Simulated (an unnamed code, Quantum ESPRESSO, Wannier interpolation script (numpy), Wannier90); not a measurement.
**MoP: spin Hall conductivity from Wannier functions**

Aim: the intrinsic spin Hall conductivity of MoP and its change with filling.

Calculated with the unnamed code; PBEsol, plane waves, spinors with spin–orbit coupling; Wannier interpolation.

### 1. The structure

Symmetry: P-6m2, No. 187, hexagonal system. The conventional cell has a = 3.223 Å, b = 3.223 Å, c = 3.191 Å, α = 90.00°, β = 90.00°, γ = 120.00°. Mo has 6 P at 2.45 Å nearest. Nearest to P lie 6 Mo at 2.45 Å. Farther neighbours are not listed.

Structure file:

```cif
data_structure
_symmetry_space_group_name_H-M 'P 1'
_symmetry_Int_Tables_number 1
_cell_length_a 3.2230
_cell_length_b 3.2230
_cell_length_c 3.1910
_cell_angle_alpha 90.000
_cell_angle_beta 90.000
_cell_angle_gamma 120.000
_cell_volume 28.71
loop_
_atom_site_label
_atom_site_type_symbol
_atom_site_fract_x
_atom_site_fract_y
_atom_site_fract_z
_atom_site_occupancy
Mo1 Mo 0.00000 0.00000 0.00000 1
P2 P 0.33333 0.66667 0.50000 1
```

The cell is taken from the Crystallography Open Database. 

### 2. The state with spin–orbit coupling

Without spin–orbit coupling the spin Hall conductivity of a non-magnetic crystal vanishes, so the run uses two-component states. It also sets the energy scale for the windows of the Wannier step. A path through the zone is solved too, as a test for the model.

Input file input.yaml:

```yaml
crystal:
  lattice:
    - [3.223, 0.0, 0.0]
    - [-1.6115, 2.7911998764, 0.0]
    - [0.0, 0.0, 3.191]
  atoms:
    - { symbol: Mo, position: [0.0, 0.0, 0.0] }
    - { symbol: P, position: [0.3333333333, 0.6666666667, 0.5] }
kpoints:
  mp_grid: { grid: [8, 8, 7] }
  band_path:
    path:
      - [0.0, 0.0, 0.0]
      - [0.5, 0.0, 0.0]
      - [0.3333333333, 0.3333333333, 0.0]
      - [0.0, 0.0, 0.0]
      - [0.0, 0.0, 0.5]
      - [0.5, 0.0, 0.5]
    npoints: 15
scf:
  occupations: { method: fermi_dirac, width: 0.05 }
  n_extra_bands: 17
  max_iter: 120
hamiltonian:
  xc: pbesol
magnetization:
  noncollinear: true
  spin_orbit: true
output:
  write_bands: true
  eigenvalues: true
checkpoint:
  write: ck
basis:
  ecutwfc: "800 eV"
```

Run with:

```sh
$ dft run input.yaml --threads 2 --pin off --max-ram 6144MiB --backend cpu --events-out ev --progress --plain --runs-dir out
```

Numbers of over 12 decimals in the logs are rounded to 6 here.

Output:

```text
scf.n_extra_bands = 17 over 19 filled bands (N_el = 19.0): the run solves 36 bands
Engine: dft, aarch64-unknown-linux-gnu
Pseudopotentials: kind: paw_fr
Pseudopotential: Mo, paw_fr, valence charge 14, recommended cutoff 420 eV (normal), Mo.paw#standard-fr
Pseudopotential: P, paw_fr, valence charge 5, recommended cutoff 420 eV (normal), P.paw#standard-fr
Functional definition: PBEsol
  exchange = pbesol_x
  correlation = pbesol_c
non-collinear run that drives no moment, with spin-orbit: no starting moment large enough to seed its density (crystal.atoms[].spin), no starting occupations that ask for one, no magnetisation constraint and no magnetic field, so the semilocal B_xc is pinned to zero
Crystal: 2 atoms, lattice volume = 28.706 Å³
Basis set: ecut = 800 eV, 1497 PW (Γ)
Bands: 36, of which v1, the nominal top of the filled ones, is band 19 counted from 1 (18 counted from 0)
Symmetry: 12 space group operations + 12 with time reversal
Magnetic group: BNS 187.210 (UNI 1440), of the structure as read, at distance tolerance 3.1e-5 Å
k-points: 40 of 448 (time reversal used)
Projection manifold: j_resolved (fully-relativistic pseudo-atomic orbitals)
Non-local potential: Mo, projectors of the file, l = 0: 3, l = 1: 4, l = 2: 4, l = 3: 2
Non-local potential: P, projectors of the file, l = 0: 2, l = 1: 4, l = 2: 4
PAW form: soft (Blöchl's): semilocal exchange-correlation on the pseudo side does not see the compensation charge
PAW frozen core: Mo, regenerated for the run's functional, and the local potential with it (the file was generated under x = pbe(κ = 0.804, μ = 0.219515), c = pbe(β = 0.066725))
PAW frozen core: P, regenerated for the run's functional, and the local potential with it (the file was generated under x = pbe(κ = 0.804, μ = 0.219515), c = pbe(β = 0.066725))
PAW one-centre angular grid: Mo, 590 points (default); XC on 64 Gauss nodes
PAW one-centre angular grid: P, 110 points (default); XC on 64 Gauss nodes
Initial density: superposition of atomic densities (chi_scale 0.1, normalization cell, long waves kept (reshape's long-wave potential 0.00 eV rms))
Initial wavefunctions: pseudopotential atomic-orbital guess
Functional: x = pbesol(κ = 0.804, μ = 0.123457), c = pbesol(β = 0.046)
SCF iter   1: F=—  HF=-5641.197776 eV  |F-HF|=—  |Δ(HF+E_count)|=         —  Δρ=9.64e-2  dr2=3.80e0  dr2_m=0.00e0 (ungated)  ethr=3.10e-3  |M|=0.00e0 ∫|m|=0.00e0 μB  |m|>n=0.0e0 m-floor=0.0e0 τ_xc=0.0e0  β_m=0.30  ⟨swp⟩=6.7  Hψ=7549  notcnv=0  defer=198
preconditioner: auto → none  [metal: Δε(μ)=0.031 eV  Ē_g=12.596 eV  σ=0.050 eV  W_gap=0.15  n_scr=8 (ndim 8)  ℏωp=23.0 eV  f_vac=0.000  D(μ)=0.86/eV (n_scr^D=8)  sad-step TF]
SCF iter   2: F=—  HF=-5640.505658 eV  |F-HF|=—  |Δ(HF+E_count)|=   6.92e-1  Δρ=5.81e-2  dr2=1.23e0  dr2_m=0.00e0 (ungated)  ethr=3.10e-3  |M|=0.00e0 ∫|m|=0.00e0 μB  |m|>n=0.0e0 m-floor=0.0e0 τ_xc=0.0e0  β_m=0.50  ⟨swp⟩=2.8  Hψ=2589  notcnv=0  defer=390
SCF iter   3: F=—  HF=-5640.191014 eV  |F-HF|=—  |Δ(HF+E_count)|=   3.15e-1  Δρ=1.08e-2  dr2=1.34e-2  dr2_m=0.00e0 (ungated)  ethr=3.10e-3  |M|=0.00e0 ∫|m|=0.00e0 μB  |m|>n=0.0e0 m-floor=0.0e0 τ_xc=0.0e0  β_m=0.65  ⟨swp⟩=3.0  Hψ=2103  notcnv=0  defer=390
SCF iter   4: F=—  HF=-5640.191353 eV  |F-HF|=—  |Δ(HF+E_count)|=   3.39e-4  Δρ=1.39e-3  dr2=3.75e-4  dr2_m=0.00e0 (ungated)  ethr=7.03e-5  |M|=0.00e0 ∫|m|=0.00e0 μB  |m|>n=0.0e0 m-floor=0.0e0 τ_xc=0.0e0  β_m=0.65  ⟨swp⟩=1.9  Hψ=1942  notcnv=0  defer=390
SCF iter   5: F=—  HF=-5640.191377 eV  |F-HF|=—  |Δ(HF+E_count)|=   2.38e-5  Δρ=1.95e-4  dr2=3.84e-6  dr2_m=0.00e0 (ungated)  ethr=1.97e-6  |M|=0.00e0 ∫|m|=0.00e0 μB  |m|>n=0.0e0 m-floor=0.0e0 τ_xc=0.0e0  β_m=0.77  ⟨swp⟩=2.6  Hψ=1837  notcnv=0  defer=390
SCF iter   6: F=—  HF=-5640.191382 eV  |F-HF|=—  |Δ(HF+E_count)|=   5.14e-6  Δρ=8.08e-5  dr2=2.78e-6  dr2_m=0.00e0 (ungated)  ethr=2.02e-8  |M|=0.00e0 ∫|m|=0.00e0 μB  |m|>n=0.0e0 m-floor=0.0e0 τ_xc=0.0e0  β_m=0.77  ⟨swp⟩=2.0  Hψ=1828  notcnv=0  defer=390
SCF iter   7: F=-5640.191382 eV  HF=-5640.191382 eV  |F-HF|=1.43e-8  |Δ(HF+E_count)|=   5.29e-7  Δρ=9.41e-6  dr2=2.20e-8  dr2_m=0.00e0 (ungated)  ethr=5.26e-10  |M|=0.00e0 ∫|m|=0.00e0 μB  |m|>n=0.0e0 m-floor=0.0e0 τ_xc=0.0e0  ⟨swp⟩=8.5  Hψ=7246  notcnv=0
SCF 1 converged in 7 iterations: F = -5640.191382 eV  dr2 = 2.20e-8
  greatest PAW one-centre occupation: 0.999 electrons in one spin orbital (limit 2), on the Mo atom at site 0 (counted from 0), in its partial waves of l = 0
NSCF: frozen V_eff on 76 k-points
SCF converged after 7 iterations
Magnetization: |M| = 0.0000 μB,  M = (+0.0000, +0.0000, +0.0000) μB
Absolute magnetization: 0.0000 μB (∫|m|)
  site 0: m = (+0.0000, +0.0000, +0.0000) μB, |m| = 0.0000 μB  (R = 1.01 Å)
  site 1: m = (+0.0000, +0.0000, +0.0000) μB, |m| = 0.0000 μB  (R = 1.01 Å)
Free energy (F): -5640.191382 eV
Harris-Foulkes:  -5640.191382 eV  (|F-HF|=1.43e-8)
Internal energy: -5640.184883 eV  (E = F + TS)
E sigma→0 (E₀):  -5640.188132 eV
Entropy (-TS):   -0.006499 eV (-3.249 meV/atom)
Fermi energy:    17.216483 eV
--- Per-component energies (eV) ---
  E_band       = -64.397822
  E_kinetic    = 517.052098
  E_local      = -1026.872500  (includes V_loc(G=0)·N_el)
  E_nonlocal   = 177.972958
  E_hartree    = 356.461435
  E_xc         = -245.965965
  E_vxc        = -292.553171  (∫ρ·V_xc dr)
  E_paw        = -3699.089649  (= ΣΔE_a)
  E_vpaw       = -152.917704  (= ΣTr[D̂ρ^β])
  E_aug_tail   = -0.000003  (compensation charges beyond the density's cutoff)
  E_ewald      = -1719.999773
  E_core_change = 0.256515  (= ΣΔE_core)
  E_smearing   = -0.006499  (= −TS)
  E_closure    = 0.000000  (closes the sum)
  Σ components = -5640.191382   (vs F -5640.191382, Δ=0.00e0)
--- Band table (eV; the first three rows and the last of 40) ---
  k-point 0: bands = [... 15 lower, 13.8807, 16.4567, 16.4567, 17.3847, 17.3847, 17.4834, 17.4834, 21.2803, ... 13 higher]
  k-point 1: bands = [... 15 lower, 14.0307, 16.3844, 16.3844, 16.7007, 16.7007, 16.7144, 16.8007, 21.6861, ... 13 higher]
  k-point 2: bands = [... 15 lower, 14.3650, 15.6710, 15.7325, 15.7325, 15.8083, 17.1023, 17.1023, 21.1589, ... 13 higher]
  k-point 39: bands = [... 15 lower, 13.6296, 15.7072, 15.7553, 18.7260, 18.7394, 20.2198, 20.2414, 20.5962, ... 13 higher]
```

Wall time 40 s (2 threads of Arm Neoverse N1, shared host); peak memory 0.55 GiB; 78 s of CPU time.

This step gave:

```
Fermi energy : 17.22 eV
```

The run, held to time reversal, converged; its Fermi energy lies at 17.22 eV on this program's zero.

### 3. Wannier functions

The dense sums are done on a tight-binding model made from this coarse mesh. The frozen window covers the Fermi energy, where the model has to be best; the outer window reaches high to give the trial orbitals states to project on.

Trial orbitals: Mo 5s, Mo 5p, Mo 4d, P 3s and P 3p (26 spinor functions). The windows are counted from the Fermi energy of the run before: outer to 42.1 eV above it, frozen to 3.0 eV.

input.yaml, the sections that differ from step 2:

```yaml
kpoints:
  mp_grid: { grid: [8, 8, 7] }
checkpoint:
  read: ck
output:
  wannier:
    kmesh: [5, 5, 4]
    projections:
      - { species: Mo, l: s, shell: 5 }
      - { species: Mo, l: p, shell: 5 }
      - { species: Mo, l: d, shell: 4 }
      - { species: P, l: s, shell: 3 }
      - { species: P, l: p, shell: 3 }
    seedname: w
    disentanglement: { window: [3.09, 59.34], frozen_window: [3.09, 20.22] }
# crystal, scf, hamiltonian, magnetization, basis: as in step 2
```

Output:

```text
Mo: the file doesn't list 5p, so it is added from the neutral free atom; the dataset's partial waves leave at most 2.4e-3 of an orbital's norm unspanned inside its sphere
[...]
Crystal: 2 atoms, lattice volume = 28.706 Å³
Basis set: ecut = 800 eV, 1497 PW (Γ)
Bands: 36, of which v1, the nominal top of the filled ones, is band 19 counted from 1 (18 counted from 0)
Symmetry: 12 space group operations + 12 with time reversal
[...]
k-points: 40 of 448 (time reversal used)
Projection manifold: j_resolved (fully-relativistic pseudo-atomic orbitals)
[...]
Stability of the state it starts from, as read at its close in the noncollinear treatment: not read negative (Ritz values of 1 − χ₀K, real part plus size of imaginary part, from 0.99 to 1.2, by its mixing steps under the symmetry group of the SCF that read it)
[...]
iter 1 solved again at ethr=4.58e-8 eV; its pass at ethr=3.10e-3 eV (dr2=8.71e-6 eV) is discarded
[...]
SCF iter   2: F=-5640.191382 eV  HF=-5640.191382 eV  |F-HF|=2.36e-9  |Δ(HF+E_count)|=   1.41e-7  Δρ=5.20e-6  dr2=4.63e-9  dr2_m=0.00e0 (ungated)  ethr=1.16e-10  |M|=0.00e0 ∫|m|=0.00e0 μB  |m|>n=0.0e0 m-floor=0.0e0 τ_xc=0.0e0  ⟨swp⟩=5.4  Hψ=4325  notcnv=0
SCF 1 converged in 2 iterations: F = -5640.191382 eV  dr2 = 4.63e-9
[...]
NSCF: frozen V_eff on 19 k-points
WARN: eigensolver did not converge in 4 slots of this pass, the one above among them; of largest residual over every band (k=1): 2 band(s) unlocked (lowest unlocked band 34, counted from 0; max residual 1.31e-4 eV among the unlocked bands, 1.31e-4 eV over every band); of lowest unlocked band (k=1): band 34
the Wannier pass solved 19 of the 100 points of its mesh, and has the states at the others by symmetry: states obtained by the crystal's operations at points that were solved too leave a residual of 3.88e-13 eV (read by the count's bands and the next), within 8.33e-6 eV
[...]
SCF converged after 2 iterations
Magnetization: |M| = 0.0000 μB,  M = (+0.0000, +0.0000, +0.0000) μB
Absolute magnetization: 0.0000 μB (∫|m|)
  site 0: m = (+0.0000, +0.0000, +0.0000) μB, |m| = 0.0000 μB  (R = 1.01 Å)
  site 1: m = (+0.0000, +0.0000, +0.0000) μB, |m| = 0.0000 μB  (R = 1.01 Å)
Free energy (F): -5640.191382 eV
[...]
Internal energy: -5640.184883 eV  (E = F + TS)
E sigma→0 (E₀):  -5640.188132 eV
Entropy (-TS):   -0.006499 eV (-3.249 meV/atom)
Fermi energy:    17.216501 eV
[...]
--- Band table (eV; the first three rows and the last of 40) ---
  k-point 0: bands = [... 15 lower, 13.8807, 16.4566, 16.4566, 17.3847, 17.3847, 17.4834, 17.4834, 21.2803, ... 13 higher]
  k-point 1: bands = [... 15 lower, 14.0307, 16.3844, 16.3844, 16.7008, 16.7008, 16.7144, 16.8007, 21.6861, ... 13 higher]
  k-point 2: bands = [... 15 lower, 14.3650, 15.6711, 15.7326, 15.7326, 15.8084, 17.1024, 17.1024, 21.1589, ... 13 higher]
  k-point 39: bands = [... 15 lower, 13.6296, 15.7072, 15.7553, 18.7261, 18.7395, 20.2198, 20.2415, 20.5963, ... 13 higher]
```

It took 83 s on 2 threads; peak memory 0.89 GiB; 2.7 min of CPU time.

The run warns that some states missed the solver's threshold; the test on the path below shows whether that reached the model.

The run wrote the overlaps, projections and energies for the next step.

(Continued in part 2 of 2.)

[Logs and program files are shortened in this print: banners, set-up blocks, solver, clock and traceback lines can be left out without a mark of their own.]

[Logs are printed without paths, hosts, clocks, repeated set-up lines and the standing remarks that a program may print on its own settings, such as how far it seeks lower states.]

[Hosts, paths, dates, database ids (printed as entryN), source tags and the programs' standing remarks are cut or masked in the printed files.]

[Where a cell is said to come from a database of computed structures, the database is the Materials Project.]

[Lattice constants of own cells that a recipe calls measured were typed without a cited source.]

[This study's Quantum ESPRESSO runs used version 7.5.]
